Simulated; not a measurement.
# Charge state +1 of V_Na-V_Cl in NaCl (Fm-3m)

How does the lattice of NaCl (Fm-3m) respond to V_Na-V_Cl at charge +1, and which states lie at the filling edge? The model is a cell of 54 host atoms with 1 Na and 1 Cl taken out.

Method: plane-wave PAW DFT, PBEsol; relaxation and single points of a defect supercell at fixed charge in a uniform background.

This is a report of a sequence of runs, with most program output left out.

## (1) The structure

The cell holds 52 atoms: 26 Na and 26 Cl. Its edges and angles: a = 11.883 Å, b = 11.883 Å, c = 11.883 Å, α = 60.0°, β = 60.0°, γ = 60.0°. It derives from NaCl (space group Fm-3m). Nearest the centre at fractional (0.583, 0.583, 0.417): Na32 at 3.13 Å, Na44 at 3.13 Å, Na34 at 3.13 Å, Cl31 at 3.13 Å, Na46 at 3.13 Å, Cl43 at 3.13 Å, Cl33 at 3.13 Å, Cl45 at 3.13 Å. The cell carries charge +1.

As a file:

```xyz
52
Lattice="0.0000 8.4029 8.4029 8.4029 0.0000 8.4029 8.4029 8.4029 0.0000" Properties=species:S:1:pos:R:3 pbc="T T T"
Na    0.0000    0.0000    0.0000
Cl    2.8010    2.8010    2.8010
Na    2.8010    2.8010    0.0000
Cl    5.6019    5.6019    2.8010
Na    5.6019    5.6019    0.0000
Cl    8.4029    8.4029    2.8010
Na    2.8010    0.0000    2.8010
Cl    5.6019    2.8010    5.6019
Na    5.6019    2.8010    2.8010
Cl    8.4029    5.6019    5.6019
Na    8.4029    5.6019    2.8010
Cl   11.2038    8.4029    5.6019
Na    5.6019    0.0000    5.6019
Cl    8.4029    2.8010    8.4029
Na    8.4029    2.8010    5.6019
Cl   11.2038    5.6019    8.4029
Na   11.2038    5.6019    5.6019
Cl   14.0048    8.4029    8.4029
Na    0.0000    2.8010    2.8010
Cl    2.8010    5.6019    5.6019
Na    2.8010    5.6019    2.8010
Cl    5.6019    8.4029    5.6019
Na    5.6019    8.4029    2.8010
Cl    8.4029   11.2038    5.6019
Na    2.8010    2.8010    5.6019
Cl    5.6019    5.6019    8.4029
Na    5.6019    5.6019    5.6019
Na    8.4029    8.4029    5.6019
Cl   11.2038   11.2038    8.4029
Na    5.6019    2.8010    8.4029
Cl    8.4029    5.6019   11.2038
Na    8.4029    5.6019    8.4029
Cl   11.2038    8.4029   11.2038
Na   11.2038    8.4029    8.4029
Cl   14.0048   11.2038   11.2038
Na    0.0000    5.6019    5.6019
Cl    2.8010    8.4029    8.4029
Na    2.8010    8.4029    5.6019
Cl    5.6019   11.2038    8.4029
Na    5.6019   11.2038    5.6019
Cl    8.4029   14.0048    8.4029
Na    2.8010    5.6019    8.4029
Cl    5.6019    8.4029   11.2038
Na    5.6019    8.4029    8.4029
Cl    8.4029   11.2038   11.2038
Na    8.4029   11.2038    8.4029
Cl   11.2038   14.0048   11.2038
Na    5.6019    5.6019   11.2038
Cl    8.4029    8.4029   14.0048
Cl   11.2038   11.2038   14.0048
Na   11.2038   11.2038   11.2038
Cl   14.0048   14.0048   14.0048
```

The host's dielectric constants go in as inputs: 2.56 for the electrons alone, 6.02 with the ions, from a response run on this crystal (DFPT, PBEsol) at that run's own cell.

The cell's shortest repeat is 11.9 Å.

Spin is on, and the cell's moment is fixed at 1 μB.

## (2) Geometry, PBEsol

Each atom starts 0.05 Å or so off its site in a random direction: a symmetric start keeps its symmetry, and would miss off-centre moves and Jahn–Teller distortions. Forces are taken at one point at (¼, ¼, ¼). The cell holds 1 electron fewer than the neutral one, with a uniform background that keeps it neutral on the whole. The electron count is odd, so at least one spin is unpaired; this run locks the moment at 1 μB.

File qp1_M1.relax/input.yaml:

```yaml
crystal:
  lattice:
    - [0.0, 2.80096063, 2.80096063]
    - [2.80096063, 0.0, 2.80096063]
    - [2.80096063, 2.80096063, 0.0]
  atoms:
    - { symbol: Na, position: [0.0, 0.0, 0.0] }
    - { symbol: Cl, position: [0.5, 0.5, 0.5] }
  supercell: [3, 3, 3]
  defects: [{ vacancy: 50 }, { vacancy: 27 }]
total_charge: 1
basis:
  ecutwfc: 420
  xc_grid: 2
hamiltonian:
  xc: pbesol
  pseudopotentials: { kind: paw, paw: { folder: soft_1 }, xc_functional: pbe }
kpoints:
  mp_grid: { grid: [1, 1, 1], shift: [0.25, 0.25, 0.25] }
magnetization:
  spin_polarized: true
  initial_magnetization: 1
  spin_locking: { lock_magnetization: hard }
scf:
  occupations: { method: fixed }
  max_iter: 100
output:
  forces: true
  charged_corrections:
    epsilon: 2.56
    static_epsilon: 6.02
    defect_position: [0.583333, 0.583333, 0.416667]
relax:
  f_tol: 0.02
  max_steps: 80
  random_displacement: { amplitude: 0.05, seed: 606 }
checkpoint:
  write: "../qp1_M1.relax.run"
  compress: false
  write_wavefunctions: true
  write_every: 100000
```

The run is started by

```sh
$ dft run input.yaml --threads 4 --pin off --max-ram 7536MiB --backend cpu --events-out ev --progress --plain --runs-dir out
```

Elapsed: 3 min, on 4 threads of Arm Neoverse V2, shared host; peak memory 2.8 GiB.

Residual by cycle:

cycle, log10 residual and a bar from the least value:
```
        1        1.8 ##############################
       10       -0.7 ###########
       19       -1.0 #########
       28       -0.5 #############
       37       -1.8 ###
       46       -0.4 #############
       55       -0.6 ############
       64       -1.1 ########
       73       -1.7 ####
       82       -1.7 ####
       91       -1.9 ###
      100       -2.2
```

The run stopped without converging, so none of its numbers is a property of the system.

After 100 cycles the residual stands at 0.0064, against 0.028 at cycle 51 and a least value of 0.0031. The cap of 100 cycles in the input ended the loop.

The program's message: “Error: did not converge after 100 iterations: dr2 = 6.41e-3 (threshold 1.00e-5), under the density mixer `msr1`, which `scf.mixing.algorithm: auto` chose by the deck's other keys (a typed `msr1` with …”

## (3) Geometry

Run again with a Fermi–Dirac width of 0.01 eV in place of fixed occupations.

qp1_M1.relax_smeared/input.yaml, as its differences from qp1_M1.relax/input.yaml of step 2:

```diff
@@ -24,3 +24,3 @@
 scf:
-  occupations: { method: fixed }
+  occupations: { method: fermi_dirac, width: 0.01 }
   max_iter: 100
@@ -37,3 +37,3 @@
 checkpoint:
-  write: "../qp1_M1.relax.run"
+  write: "../qp1_M1.relax_smeared.run"
   compress: false
```

The job ended after 3.7 min (4 threads; peak memory 3.2 GiB; 15 min of CPU time).

Relaxation path:

```csv
step,energy less that of the first step (eV),largest force component (eV/Å)
1,0.0000,0.5291
2,-0.4270,0.1072
3,-0.4791,0.0466
4,-0.4836,0.0201
5,-0.4839,0.0074
```

The atoms that moved most (Å, from the sites as typed, ahead of the random displacement, the mean shift of all atoms taken out):

```csv
atom,dx,dy,dz,length
Na44,-0.206,0.002,0.044,0.211
Na32,0.002,-0.206,0.044,0.210
Na28,0.002,0.002,-0.208,0.208
Na34,0.202,-0.003,0.037,0.205
Na46,-0.004,0.202,0.037,0.205
Cl31,0.004,-0.099,-0.032,0.104
Cl43,-0.098,0.004,-0.032,0.103
Cl10,0.000,0.062,0.080,0.102
```

The largest force component ends at 0.0074 eV/Å, within the tolerance of 0.02 eV/Å. The energy fell by 0.48 eV, counted from the randomly displaced start.

The atoms nearest to the centre after the run:

```csv
atom,distance (Å)
Cl45,3.196
Cl43,3.202
Cl33,3.204
Cl31,3.210
Na46,3.294
Na44,3.299
Na34,3.301
Na32,3.307
```

## (4) Levels and charges at this geometry

The relaxed structure is kept and the sampling changed to a 2×2×2 shifted mesh. This run also reports how far each state near the gap is spread, and the spin density at the nuclei.

The sampling is now a 2×2×2 shifted mesh.

File qp1_M1.point/input.yaml:

```yaml
crystal:
  checkpoint: "../qp1_M1.relax_smeared.run"
  host: checkpoint
total_charge: 1
basis:
  ecutwfc: 420
  xc_grid: 2
hamiltonian:
  xc: pbesol
  pseudopotentials: { kind: paw, paw: { folder: soft_1 }, xc_functional: pbe }
kpoints:
  mp_grid: { grid: [2, 2, 2], shift: [0.5, 0.5, 0.5] }
magnetization:
  spin_polarized: true
  initial_magnetization: 1
  spin_locking: { lock_magnetization: hard }
scf:
  occupations: { method: fermi_dirac, width: 0.01 }
  max_iter: 100
output:
  forces: true
  eigenvalues: true
  charged_corrections:
    epsilon: 2.56
    static_epsilon: 6.02
    defect_position: [0.583333, 0.583333, 0.416667]
  eigenstates: { localisation: true }
  populations: true
  efg: {}
checkpoint:
  read: "../qp1_M1.relax_smeared.run"
  write: "../qp1_M1.point.run"
  compress: false
  write_wavefunctions: false
  write_every: 100000
```

The job ended after 4.1 min (4 threads; peak memory 5.6 GiB).

Under PBEsol at a 2×2×2 shifted mesh the largest force component on this structure is 0.01 eV/Å.

From eigenstates.tsv, first k-point; energies on the run's zero. The participation number counts the atoms that a state is spread over, of 52; bands count from 0.

```csv
spin,band,energy (eV),occupation,participation,largest share on,share
down,200,0.667,1.00,19.5,Cl49,0.10
down,201,0.670,1.00,14.9,Cl35,0.13
down,202,0.703,1.00,19.2,Cl35,0.09
down,203,0.708,1.00,23.0,Cl52,0.07
down,204,0.748,1.00,11.3,Cl49,0.20
down,205,0.828,0.79,8.0,Cl31,0.19
down,206,0.860,0.13,17.3,Cl33,0.11
down,207,0.870,0.06,11.2,Cl49,0.23
down,208,5.904,0.00,30.9,Na28,0.07
down,209,6.905,0.00,27.2,Na28,0.08
down,210,7.454,0.00,48.1,Na34,0.03
up,202,0.667,1.00,20.0,Cl35,0.09
up,203,0.668,1.00,22.8,Cl43,0.08
up,204,0.683,1.00,22.5,Cl52,0.08
up,205,0.725,1.00,10.4,Cl31,0.16
up,206,0.795,1.00,25.4,Cl49,0.07
up,207,0.797,1.00,24.4,Cl45,0.07
up,208,5.899,0.00,31.0,Na28,0.07
up,209,6.899,0.00,27.2,Na28,0.08
up,210,7.448,0.00,48.1,Na34,0.03
up,211,7.783,0.00,38.0,Na34,0.05
up,212,7.831,0.00,45.0,Na28,0.05
```

Valence electrons by atom (Löwdin), nearest atoms first, with the excess over far atoms of the same element, which can also hold differences between inequivalent host sites (the log counts sites from 0):

```csv
atom,distance from the centre (Å),electrons,excess
Cl45,3.20,7.583,-0.040
Cl43,3.20,7.589,-0.034
Cl33,3.20,7.583,-0.040
Cl31,3.21,7.589,-0.034
Na46,3.29,8.291,-0.020
Na44,3.30,8.291,-0.020
Na34,3.30,8.291,-0.020
Na32,3.31,8.291,-0.020
```

The largest moments in the atoms' spheres: Cl49 0.14, Cl33 0.08, Cl45 0.08, Cl31 0.08, Cl43 0.08, Cl2 0.04 μB.

Contact couplings A = (2/3) μ0 ge μB gN μN ρs / (2S h), for each element's most abundant magnetic isotope:

```csv
atom,isotope,distance from the centre (Å),contact spin density (e/Å³),A (MHz)
Cl49,35Cl,4.22,0.0435,2.8
Na1,23Na,6.98,-0.0101,-1.8
Cl33,35Cl,3.20,0.0260,1.7
Cl45,35Cl,3.20,0.0260,1.7
Na15,23Na,4.99,-0.00867,-1.5
Na38,23Na,4.99,-0.00867,-1.5
Cl31,35Cl,3.21,0.0231,1.5
Cl43,35Cl,3.20,0.0231,1.5
Na13,23Na,4.97,-0.00846,-1.5
Na36,23Na,4.98,-0.00846,-1.5
```

## (5) One more run at this charge

The first relaxation is repeated from another random start, with a change in its input.

File qp1_M1.try0/input.yaml:

```yaml
crystal:
  lattice:
    - [0.0, 2.80096063, 2.80096063]
    - [2.80096063, 0.0, 2.80096063]
    - [2.80096063, 2.80096063, 0.0]
  atoms:
    - { symbol: Na, position: [0.0, 0.0, 0.0] }
    - { symbol: Cl, position: [0.5, 0.5, 0.5] }
  supercell: [3, 3, 3]
  defects: [{ vacancy: 50 }, { vacancy: 27 }]
total_charge: 1
basis:
  ecutwfc: 420
  xc_grid: 2
hamiltonian:
  xc: pbesol
  pseudopotentials: { kind: paw, paw: { folder: soft_1 }, xc_functional: pbe }
kpoints:
  mp_grid: { grid: [1, 1, 1], shift: [0.25, 0.25, 0.25] }
magnetization:
  spin_polarized: true
  initial_magnetization: 1
scf:
  occupations: { method: fermi_dirac, width: 0.01 }
  max_iter: 100
output:
  forces: true
  charged_corrections:
    epsilon: 2.56
    static_epsilon: 6.02
    defect_position: [0.583333, 0.583333, 0.416667]
relax:
  f_tol: 0.02
  max_steps: 40
  random_displacement: { amplitude: 0.05, seed: 703 }
```

Wall time 4.7 min (4 threads); peak memory 3 GiB; 19 min of CPU time.

The change under test: free moment. Keys that steer the run, such as step limits, occupations and the start, can differ too, as the input shows.

Relaxation path:

```csv
step,energy less that of the first step (eV),largest force component (eV/Å)
1,0.0000,0.5259
2,-0.4450,0.1172
3,-0.4962,0.0405
4,-0.5004,0.0084
```

The atoms that moved most (Å, from the sites as typed, ahead of the random displacement, the mean shift of all atoms taken out):

```csv
atom,dx,dy,dz,length
Na32,0.001,-0.205,0.042,0.209
Na44,-0.205,0.001,0.043,0.209
Na28,0.002,0.003,-0.208,0.208
Na34,0.202,-0.004,0.036,0.206
Na46,-0.003,0.202,0.036,0.206
Cl43,-0.099,0.003,-0.032,0.104
Cl10,-0.001,0.064,0.080,0.103
Cl33,0.098,0.002,-0.029,0.102
```

With the change (free moment) the relaxation ends 0.000 eV above the first, level with it.

From the caveats of place-levels on the PBEsol run of this state at a 2×2×2 shifted mesh, each cut to its opening words:

- charge +1 (1 μB): it parts from the run at its places by a charge that spreads by about 2.4 Å along one vector (1.7 Å or more is wide), by its potential at epsilon 2.56, taken [...]
- charge +1 (1 μB): a band-filling correction moves a carrier to the host's band edge, which changes its energy by -0.144 eV
- charge +1 (1 μB): its alignment with the host at atomic sites is doubtful: the cell is too small to show whether the defect's potential has decayed: take a larger one
- charge +1 (1 μB): the far atoms show a dipole or second moment of the defect's charge, for which the correction takes or leaves out 0.302 eV: further moments aren't read, and [...]

The relaxation ends 9.6 meV an atom lower than the displaced start, with a largest force component of 0.0084 eV/Å.

## (6) Outcome

| Property | Result |
| --- | --- |
| charge | +1 |
| total moment | 1.00 μB, locked in the input |
| energy gained in the first finished relaxation of this state as set up | 0.48 eV, from the randomly displaced start |
| largest displacement from the ideal sites | 0.21 Å |
| atoms nearest to the centre | Cl 3.20, Cl 3.20, Cl 3.20, Cl 3.21, Na 3.29, Na 3.30, Na 3.30, Na 3.31 Å |
| states at the filling edge | filled in part |
| largest moment in an atom's sphere | 0.14 μB on Cl49 |

**Reading.** At charge +1 the cell relaxes by 0.48 eV from its start (a figure that depends in part on that start) in its first finished relaxation; after the last one (PBEsol) atoms stand up to 0.21 Å from the ideal sites. place-levels (PBEsol) holds charge +1 at 1 μB, and puts (+1/0) at 0.00 eV (with band filling) above the valence top, with a gap of 5.01 eV. The energy fell by 0.484 eV from the randomly displaced start; against the sites as typed, Na44 ends farthest off, by 0.21 Å, once the mean shift is taken out. Against a neutral run at the same places, place-levels reads the difference in charge as wide (2.41 Å where it is widest against the cell, wide from 1.68 Å); the carrier so read can be that of either run. Under PBEsol at a 2×2×2 shifted mesh, some levels at the filling edge are filled in part, under a smearing of 0.01 eV. Under PBEsol at a 2×2×2 shifted mesh, the place-levels run that reads this state adds a band-filling term of -0.14 eV, which it does where it finds carriers beyond a band edge of the host. Under PBEsol the spin or a carrier reads as spread out; as far as it is, those hyperfine couplings shrink as the cell grows and aren't those of a centre alone. With the change (free moment) the relaxation ends 0.000 eV above the first, level with it. Fixed occupations did not converge here, and a width of 0.01 eV did. Keep in mind: PBEsol makes the gap too small and tends to spread out bound carriers.

[Logs are printed without paths, hosts, clocks, repeated set-up lines and the standing remarks that a program may print on its own settings, such as how far it seeks lower states.]

[Hosts, paths, dates, database ids (printed as entryN), source tags and the programs' standing remarks are cut or masked in the printed files.]

[A defect's name tells the site on which it was built; relaxed atoms can leave that site.]

[For some hosts the program warned that the k-mesh of the response run may be too coarse for force constants and the static dielectric constant; such warnings are not shown here.]
